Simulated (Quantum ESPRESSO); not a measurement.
# SnS2 (P6_3mc): phonons by level of theory, part 2 of 5

Aim: how far do the phonons of SnS2 (P6_3mc) hang on the functional and the potentials?

Quantum ESPRESSO 7.5; DFT LDA, scalar-relativistic, plane waves, PseudoDojo norm-conserving pseudopotentials.

So far. Step 2 (A first look): A gap of 1.2 eV opens on this mesh, so the crystal is taken as an insulator; the start stands at -2.1 GPa. Step 4 (Self-consistent run for the response): The cell stands at -0.0070 GPa, close enough for phonons.

## Step 5: Linear response at Γ

At q = 0 one unit cell holds all displacements; symmetry groups them into irreducible representations that are solved one by one. The response to a field gives ε∞ and the Born charges, which polar modes need.

ph.in

```
phonons
&inputph
   prefix = 'x'
   outdir = './tmp'
   fildyn = 'g.dyn'
   tr2_ph = 1.0d-18
   epsil = .true.
/
0.000000000000 0.000000000000 0.000000000000
```

Launch:

```sh
> OMP_NUM_THREADS=1 mpirun -n 4 ph.x -nk 4 -in ph.in > ph.out
```

The program printed:

```text
[banners, grids, parts of the stress and lines that vanish by symmetry left out]
[banner, memory and clock lines left out]
Program PHONON v.7.5

     ./tmp/x.save/

     IMPORTANT: XC functional enforced from input :
     Exchange-correlation= PW
                           (   1   4   0   0   0   0   0)
     Any further DFT definition will be discarded
     Please, verify this is what you really want

     G-vector sticks info

     Reading collected, re-writing distributed wavefunctions in ./tmp/

     Number and degeneracy of irreps per q-point
       N         xq(1)         xq(2)         xq(3)   N irreps
       1   0.000000000   0.000000000   0.000000000      12
        1   1   1   1   1   1   2   2   2   2   2   2

     Calculation of q =    0.0000000   0.0000000   0.0000000

     phonons

     bravais-lattice index     =            4
     lattice parameter (alat)  =       6.8704  a.u.
     unit-cell volume          =     880.8838 (a.u.)^3
     number of atoms/cell      =            6
     number of atomic types    =            2
     kinetic-energy cut-off    =      72.0000  Ry
     charge density cut-off    =     288.0000  Ry
     convergence threshold     =      1.0E-18
     beta                      =       0.7000
     number of iterations used =            4
     Exchange-correlation= PW
                           (   1   4   0   0   0   0   0)

     celldm(1)=    6.87035  celldm(2)=    0.00000  celldm(3)=    3.13654
     celldm(4)=    0.00000  celldm(5)=    0.00000  celldm(6)=    0.00000

     crystal axes: (cart. coord. in units of alat)
               a(1) = (  1.0000  0.0000  0.0000 )
               a(2) = ( -0.5000  0.8660  0.0000 )
               a(3) = (  0.0000  0.0000  3.1365 )

     reciprocal axes: (cart. coord. in units 2 pi/alat)
               b(1) = (  1.0000  0.5774 -0.0000 )
               b(2) = (  0.0000  1.1547  0.0000 )
               b(3) = (  0.0000 -0.0000  0.3188 )

     Atoms inside the unit cell:

     Cartesian axes

     site n.  atom      mass           positions (alat units)
        1  Sn    118.7100   tau(    1) = (   -0.00000    0.57735    1.96069  )
        2  Sn    118.7100   tau(    2) = (    0.50000    0.28868    0.39242  )
        3  S      32.0600   tau(    3) = (    0.50000    0.28868    2.36370  )
        4  S      32.0600   tau(    4) = (   -0.00000    0.57735    0.79543  )
        5  S      32.0600   tau(    5) = (    0.00000    0.00000   -0.01164  )
        6  S      32.0600   tau(    6) = (    0.00000    0.00000    1.55663  )

     Computing dynamical matrix for
                    q = (   0.0000000   0.0000000   0.0000000 )

     13 Sym.Ops. (with q -> -q+G )

     G cutoff =  344.3425  (  72711 G-vectors)     FFT grid: ( 40, 40,120)
     number of k points=    14
                       cart. coord. in units 2pi/alat
        k(    1) = (   0.0000000   0.0000000   0.0000000), wk =   0.0277778
        k(    2) = (   0.0000000   0.0000000  -0.1594112), wk =   0.0277778
        k(    3) = (   0.0000000   0.1924501   0.0000000), wk =   0.1666667
        [... further k-points left out ...]

     PseudoPot. # 1 for Sn read from file:
     ./pseudo/Sn.upf
     Pseudo is Norm-conserving + core correction, Zval = 14.0

     PseudoPot. # 2 for S  read from file:
     ./pseudo/S.upf
     Pseudo is Norm-conserving + core correction, Zval =  6.0

     Mode symmetry, C_6v (6mm)  point group:

     Electric field:
     Dielectric constant
     Born effective charges as d Force / d E

     Atomic displacements:
     There are   12 irreducible representations

     Representation     1      1 modes -  To be done

     Representation     2      1 modes -  To be done

     Representation     3      1 modes -  To be done

     Representation     4      1 modes -  To be done

[...]
Representation    11      2 modes -  To be done

     Representation    12      2 modes -  To be done

     Alpha used in Ewald sum =   2.6000

     Electric Fields Calculation

      iter #   1   av.it.:   8.6
      thresh= 1.000E-02 alpha_mix =  0.700 |ddv_scf|^2 =  8.034E-06

      [... iterations left out ...]
      iter #  12   av.it.:  15.7
      thresh= 1.297E-10 alpha_mix =  0.700 |ddv_scf|^2 =  7.771E-19

     End of electric fields calculation

          Dielectric constant in cartesian axis

          (      10.049468894       0.000000000       0.000000000 )
          (       0.000000000      10.049468894       0.000000000 )
          (       0.000000000       0.000000000       8.385300364 )

          Effective charges (d Force / dE) in cartesian axis without acoustic sum rule applied (asr)

           atom    1  Sn    Mean Z*:        3.94176
      Ex  (        4.92437        0.00000        0.00000 )
      Ey  (       -0.00000        4.92437        0.00000 )
      Ez  (        0.00000        0.00000        1.97656 )
           atom    2  Sn    Mean Z*:        3.94176
      Ex  (        4.92437        0.00000        0.00000 )
      Ey  (        0.00000        4.92437        0.00000 )
      Ez  (        0.00000       -0.00000        1.97656 )
           atom    3  S     Mean Z*:       -2.05100
      Ex  (       -2.58772       -0.00000        0.00000 )
      Ey  (       -0.00000       -2.58772        0.00000 )
      Ez  (        0.00000        0.00000       -0.97756 )
           atom    4  S     Mean Z*:       -2.05100
      Ex  (       -2.58772       -0.00000        0.00000 )
      Ey  (       -0.00000       -2.58772        0.00000 )
      Ez  (        0.00000       -0.00000       -0.97756 )
           atom    5  S     Mean Z*:       -2.06453
      Ex  (       -2.56770       -0.00000        0.00000 )
      Ey  (        0.00000       -2.56770        0.00000 )
      Ez  (        0.00000        0.00000       -1.05821 )
           atom    6  S     Mean Z*:       -2.06453
      Ex  (       -2.56770       -0.00000        0.00000 )
      Ey  (       -0.00000       -2.56770       -0.00000 )
      Ez  (        0.00000       -0.00000       -1.05821 )

          Effective charges Sum: Mean:       -0.34753
             -0.46209       -0.00000        0.00000
             -0.00000       -0.46209        0.00000
              0.00000        0.00000       -0.11840

          Effective charges (d Force / dE) in cartesian axis with asr applied:
           atom    1  Sn    Mean Z*:        3.99969
      E*x (        5.00138        0.00000        0.00000 )
      E*y (       -0.00000        5.00138        0.00000 )
      E*z (        0.00000        0.00000        1.99630 )
           atom    2  Sn    Mean Z*:        3.99969
      E*x (        5.00138        0.00000        0.00000 )
      E*y (        0.00000        5.00138       -0.00000 )
      E*z (        0.00000       -0.00000        1.99630 )
           atom    3  S     Mean Z*:       -1.99307
      E*x (       -2.51070       -0.00000        0.00000 )
      E*y (       -0.00000       -2.51070       -0.00000 )
      E*z (        0.00000       -0.00000       -0.95782 )
           atom    4  S     Mean Z*:       -1.99307
      E*x (       -2.51070       -0.00000        0.00000 )
      E*y (        0.00000       -2.51070        0.00000 )
      E*z (        0.00000       -0.00000       -0.95782 )
           atom    5  S     Mean Z*:       -2.00661
[...]
atom    6  S     Mean Z*:       -2.00661
[...]
Representation #   1 mode #   1

     Self-consistent Calculation

      iter #   1   av.it.:   6.3
      thresh= 1.000E-02 alpha_mix =  0.700 |ddv_scf|^2 =  2.481E-06

      [... iterations left out ...]
      iter #  13   av.it.:  12.9
      thresh= 1.179E-10 alpha_mix =  0.700 |ddv_scf|^2 =  2.529E-19

     End of self-consistent calculation

     Convergence has been achieved

     Representation #   2 mode #   2

     Self-consistent Calculation

[...]
[... iterations left out ...]
[...]
End of self-consistent calculation

     Convergence has been achieved

     Representation #   3 mode #   3

     Self-consistent Calculation

[...]
[... iterations left out ...]
[...]
End of self-consistent calculation

     Convergence has been achieved

     Representation #   4 mode #   4

     Self-consistent Calculation

[...]
End of self-consistent calculation

     Convergence has been achieved

     Representation #   5 mode #   5

[...]
Convergence has been achieved

     Representation #   6 mode #   6

[...]
Convergence has been achieved

     Representation #   7 modes #   7   8

[...]
Convergence has been achieved

     Representation #   8 modes #   9  10

[...]
Convergence has been achieved

     Representation #   9 modes #  11  12

[...]
Convergence has been achieved

     Representation #  10 modes #  13  14

[...]
Convergence has been achieved

     Representation #  11 modes #  15  16

     Self-consistent Calculation

[...]
[... iterations left out ...]
[...]
End of self-consistent calculation

     Convergence has been achieved

     Representation #  12 modes #  17  18

     Self-consistent Calculation

      iter #   1   av.it.:   6.0
      thresh= 1.000E-02 alpha_mix =  0.700 |ddv_scf|^2 =  3.348E-08

      [... iterations left out ...]
      iter #   9   av.it.:  15.0
      thresh= 1.373E-10 alpha_mix =  0.700 |ddv_scf|^2 =  4.013E-20

     End of self-consistent calculation

     Convergence has been achieved

     Number of q in the star =    1
     List of q in the star:
          1   0.000000000   0.000000000   0.000000000

          Dielectric constant in cartesian axis

          (      10.049468894       0.000000000       0.000000000 )
          (       0.000000000      10.049468894       0.000000000 )
          (       0.000000000       0.000000000       8.385300364 )

          Effective charges (d Force / dE) in cartesian axis without acoustic sum rule applied (asr)

           atom    1  Sn    Mean Z*:        3.94176
      Ex  (        4.92437        0.00000        0.00000 )
      Ey  (       -0.00000        4.92437        0.00000 )
      Ez  (        0.00000        0.00000        1.97656 )
           atom    2  Sn    Mean Z*:        3.94176
      Ex  (        4.92437        0.00000        0.00000 )
      Ey  (        0.00000        4.92437        0.00000 )
      Ez  (        0.00000       -0.00000        1.97656 )
           atom    3  S     Mean Z*:       -2.05100
      Ex  (       -2.58772       -0.00000        0.00000 )
      Ey  (       -0.00000       -2.58772        0.00000 )
      Ez  (        0.00000        0.00000       -0.97756 )
           atom    4  S     Mean Z*:       -2.05100
      Ex  (       -2.58772       -0.00000        0.00000 )
      Ey  (       -0.00000       -2.58772        0.00000 )
      Ez  (        0.00000       -0.00000       -0.97756 )
           atom    5  S     Mean Z*:       -2.06453
      Ex  (       -2.56770       -0.00000        0.00000 )
      Ey  (        0.00000       -2.56770        0.00000 )
      Ez  (        0.00000        0.00000       -1.05821 )
           atom    6  S     Mean Z*:       -2.06453
      Ex  (       -2.56770       -0.00000        0.00000 )
      Ey  (       -0.00000       -2.56770       -0.00000 )
      Ez  (        0.00000       -0.00000       -1.05821 )

          Effective charges Sum: Mean:       -0.34753
             -0.46209       -0.00000        0.00000
             -0.00000       -0.46209        0.00000
              0.00000        0.00000       -0.11840

          Effective charges (d Force / dE) in cartesian axis with asr applied:
           atom    1  Sn    Mean Z*:        3.99969
[...]
atom    2  Sn    Mean Z*:        3.99969
[...]
atom    3  S     Mean Z*:       -1.99307
[...]
atom    4  S     Mean Z*:       -1.99307
[...]
atom    5  S     Mean Z*:       -2.00661
      E*x (       -2.49068       -0.00000        0.00000 )
      E*y (        0.00000       -2.49068        0.00000 )
      E*z (        0.00000       -0.00000       -1.03847 )
           atom    6  S     Mean Z*:       -2.00661
      E*x (       -2.49068       -0.00000        0.00000 )
      E*y (       -0.00000       -2.49068       -0.00000 )
      E*z (        0.00000       -0.00000       -1.03847 )

     Diagonalizing the dynamical matrix

     q = (    0.000000000   0.000000000   0.000000000 )

 **************************************************************************
     freq (    1) =      -0.034997 [THz] =      -1.167368 [cm-1]
     freq (    2) =      -0.034997 [THz] =      -1.167368 [cm-1]
     freq (    3) =      -0.032007 [THz] =      -1.067641 [cm-1]
     freq (    4) =       0.923428 [THz] =      30.802242 [cm-1]
     freq (    5) =       0.923428 [THz] =      30.802242 [cm-1]
     freq (    6) =       1.406229 [THz] =      46.906765 [cm-1]
     freq (    7) =       5.788592 [THz] =     193.086648 [cm-1]
     freq (    8) =       5.788592 [THz] =     193.086648 [cm-1]
     freq (    9) =       6.068095 [THz] =     202.409865 [cm-1]
     freq (   10) =       6.068095 [THz] =     202.409865 [cm-1]
     freq (   11) =       6.213076 [THz] =     207.245924 [cm-1]
     freq (   12) =       6.213076 [THz] =     207.245924 [cm-1]
     freq (   13) =       6.489232 [THz] =     216.457477 [cm-1]
     freq (   14) =       6.489232 [THz] =     216.457477 [cm-1]
     freq (   15) =       9.129698 [THz] =     304.533934 [cm-1]
     freq (   16) =       9.148580 [THz] =     305.163773 [cm-1]
     freq (   17) =      10.094383 [THz] =     336.712361 [cm-1]
     freq (   18) =      10.486644 [THz] =     349.796803 [cm-1]
 **************************************************************************

     Mode symmetry, C_6v (6mm)  point group:

     freq (   1-   2) =         -1.2  [cm-1]   --> E_1             I+R
     freq (   3-   3) =         -1.1  [cm-1]   --> A_1             I+R
     freq (   4-   5) =         30.8  [cm-1]   --> E_2             R
     freq (   6-   6) =         46.9  [cm-1]   --> B_1
     freq (   7-   8) =        193.1  [cm-1]   --> E_2             R
     freq (   9-  10) =        202.4  [cm-1]   --> E_1             I+R
     freq (  11-  12) =        207.2  [cm-1]   --> E_1             I+R
     freq (  13-  14) =        216.5  [cm-1]   --> E_2             R
     freq (  15-  15) =        304.5  [cm-1]   --> A_1             I+R
     freq (  16-  16) =        305.2  [cm-1]   --> B_1
     freq (  17-  17) =        336.7  [cm-1]   --> A_1             I+R
     freq (  18-  18) =        349.8  [cm-1]   --> B_1
```

It took 24 min on 4 MPI ranks of Arm Neoverse V2, shared host; 1.6 h of CPU time.

Numbers from this step:

| Quantity | Value |
| --- | --- |
| miss of the charge sum rule | 0.4621 e |
| largest acoustic frequency at the zone centre before the sum rule | -1.17 cm⁻¹ |
| highest optical zone-centre mode (no LO-TO term) | 349.8 cm⁻¹ |
| lowest optical zone-centre mode | 30.8 cm⁻¹ |
| mean high-frequency dielectric constant | 9.495 |
| largest Born charge in size (third of the trace) | 3.942 e |

Born charge (rows field, columns displacement), before the sum rule (e), principal values of the symmetric part by kind of site:

```tsv
atom	atoms with these values	low	middle	high	mean
Sn1	2	1.98	4.92	4.92	3.94
S3	2	-2.59	-2.59	-0.98	-2.05
S5	2	-2.57	-2.57	-1.06	-2.06
```

In full for S5:

```
-2.57  0.00  0.00
 0.00 -2.57  0.00
 0.00  0.00 -1.06
```

High-frequency dielectric tensor:

```
10.05  0.00  0.00
 0.00 10.05  0.00
 0.00  0.00  8.39
```

The acoustic modes at Γ come out as far as 1.2 cm⁻¹ from zero, where they should vanish, a small numerical error; the Born charges miss their sum rule by 0.46 e, too much: mesh or cutoff is short for the field response.

## Step 6: Zone-centre analysis

A rigid shift of the crystal must cost nothing, but grids and finite bases break this; the acoustic sum rule is imposed before the matrix is diagonalised again. With Born charges the intensities follow, and the static dielectric tensor.

dynmat.in

```
&input
   fildyn = 'g.dyn'
   asr = 'crystal'
   fileig = 'dynmat.eig'
   lperm = .true.
/
```

Launch:

```sh
> dynmat.x -in dynmat.in > dynmat.out
```

The program printed:

```text
[banner, memory and clock lines left out]
Program DYNMAT v.7.5

     Reading Dynamical Matrix from file g.dyn
     ...Force constants read
     ...epsilon and Z* read
     Acoustic Sum Rule: || Z*(ASR) - Z*(orig)|| =    2.711325E-01
     Acoustic Sum Rule: ||dyn(ASR) - dyn(orig)||=    2.646287E-05
     A direction for q was not specified:TO-LO splitting will be absent

     Polarizability (A^3 units)
     multiply by 0.260989 for Clausius-Mossotti correction
        94.001598    0.000000    0.000000
         0.000000   94.001598    0.000000
         0.000000    0.000000   76.715003

     IR activities are in (D/A)^2/amu units

# mode   [cm-1]    [THz]      IR
    1     -0.00   -0.0000    0.0000
    2      0.00    0.0000    0.0000
    3      0.00    0.0000    0.0000
    4     30.80    0.9234    0.0000
    5     30.80    0.9234    0.0000
    6     46.91    1.4062    0.0000
    7    193.09    5.7886    0.0000
    8    193.09    5.7886    0.0000
    9    202.41    6.0681    5.9999
   10    202.41    6.0681    5.9999
   11    207.24    6.2130   21.7237
   12    207.24    6.2130   21.7237
   13    216.46    6.4892    0.0000
   14    216.46    6.4892    0.0000
   15    304.53    9.1297    0.0362
   16    305.16    9.1486    0.0000
   17    336.71   10.0943    4.3854
   18    349.80   10.4866    0.0000

Electronic dielectric permittivity tensor (relative, adimensional)
        10.049469    0.000000    0.000000
         0.000000   10.049469    0.000000
         0.000000    0.000000    8.385300

 ... with zone-center polar mode contributions
        20.706708   -0.000000   -0.000000
        -0.000000   20.706708   -0.000000
        -0.000000   -0.000000    9.023692

  6) =       1.406230 [THz] =      46.906771 [cm-1]
[end of the log left out, with the tail of the file of modes that dynmat.x writes under the same name]
```

Elapsed: 0.46 s, on 1 thread.

Numbers from this step:

- mean static dielectric constant: 16.81

Unit eigenvectors of the mass-weighted matrix after the sum rule; no LO-TO term. Modes at Γ, with each element's share of the kinetic energy:

```tsv
mode	frequency (cm⁻¹)	Sn %	S %
1	0.0	65	35
2	0.0	65	35
3	0.0	65	35
4	30.8	69	31
5	30.8	69	31
6	46.9	66	34
7	193.1	2	98
8	193.1	2	98
9	202.4	8	92
10	202.4	8	92
11	207.2	27	73
12	207.2	27	73
13	216.5	29	71
14	216.5	29	71
15	304.5	0	100
16	305.2	0	100
17	336.7	35	65
18	349.8	34	66
```

Displacements in mode 4 (30.8 cm⁻¹), the largest set to 1:
```
Sn1 -0.99  1.00  0.00
Sn2  0.99 -1.00  0.00
S3  -0.87  0.88  0.00
S4   0.87 -0.88  0.00
S5   0.94 -0.95  0.00
S6  -0.94  0.95  0.00
```

Displacements in mode 15 (304.5 cm⁻¹), the largest set to 1:
```
Sn1  0.00  0.00 -0.02
Sn2  0.00  0.00 -0.02
S3   0.00  0.00 -0.91
S4   0.00  0.00 -0.91
S5   0.00  0.00  1.00
S6   0.00  0.00  1.00
```

Degenerate modes summed, no LO-TO term. Infrared lines, with heights relative to the strongest:

```tsv
position (cm⁻¹)	lines merged	IR intensity, relative
31	2	0.0
47	1	0.0
193	2	0.0
202	2	28
207	2	100
216	2	0.0
305	2	0.1
337	1	10
350	1	0.0
```

Static dielectric tensor (ions relaxed, fixed cell):

```
20.71  0.00  0.00
 0.00 20.71  0.00
 0.00  0.00  9.02
```

The rule moves no optical mode by more than 0.1 cm⁻¹.

## Step 7: The LO-TO splitting (1 0 0)

A longitudinal polar mode sets up a macroscopic field that stiffens it; the term hangs on the direction from which q goes to zero.

dynmat.in

```
&input
   fildyn = 'g.dyn'
   asr = 'crystal'
   fileig = 'dynmat.eig'
   q(1) = 1.0
   q(2) = 0.0
   q(3) = 0.0
/
```

Launch:

```sh
> dynmat.x -in dynmat.in > dynmat.out
```

The program printed:

```text
[banner, memory and clock lines left out]
Program DYNMAT v.7.5

     Reading Dynamical Matrix from file g.dyn
     ...Force constants read
     ...epsilon and Z* read
     Acoustic Sum Rule: || Z*(ASR) - Z*(orig)|| =    2.711325E-01
     Acoustic Sum Rule: ||dyn(ASR) - dyn(orig)||=    2.646287E-05

     Polarizability (A^3 units)
     multiply by 0.260989 for Clausius-Mossotti correction
        94.001598    0.000000    0.000000
         0.000000   94.001598    0.000000
         0.000000    0.000000   76.715003

     IR activities are in (D/A)^2/amu units

# mode   [cm-1]    [THz]      IR
    1     -0.00   -0.0000    0.0000
    2      0.00    0.0000    0.0000
    3      0.00    0.0000    0.0000
    4     30.80    0.9234    0.0000
    5     30.80    0.9234    0.0000
    6     46.91    1.4062    0.0000
    7    193.09    5.7886    0.0000
    8    193.09    5.7886    0.0000
    9    202.41    6.0681    5.9999
   10    203.43    6.0986    0.0086
   11    207.24    6.2130   21.7237
   12    216.46    6.4892    0.0000
   13    216.46    6.4892    0.0000
   14    295.99    8.8736   27.7150
   15    304.53    9.1297    0.0362
   16    305.16    9.1486    0.0000
   17    336.71   10.0943    4.3854
   18    349.80   10.4866    0.0000

[end of the log left out, with the tail of the file of modes that dynmat.x writes under the same name]
```

It took 0.46 s on 1 thread.

Read from the output:

- highest mode moved by the LO-TO term: 296.0 cm⁻¹

Zone-centre frequencies as printed; negative means imaginary. Modes:

```tsv
mode	frequency (cm⁻¹)
1	0
2	0
3	0
4	30.8
5	30.8
6	46.91
7	193.1
8	193.1
9	202.4
10	203.4
11	207.2
12	216.5
13	216.5
14	296
15	304.5
16	305.2
17	336.7
18	349.8
```

The field moves 2 modes; the highest of them now lies at 296 cm⁻¹, where the highest that moved away lay at 207.

[end of part 2 of 5]

[Host names and launcher messages were left out of these logs when they were recorded.]

[Logs are printed without paths, hosts, clocks, repeated set-up lines and the standing remarks that a program may print on its own settings, such as how far it seeks lower states.]

[Hosts, paths, dates, database ids (printed as entryN), source tags and the programs' standing remarks are cut or masked in the printed files.]
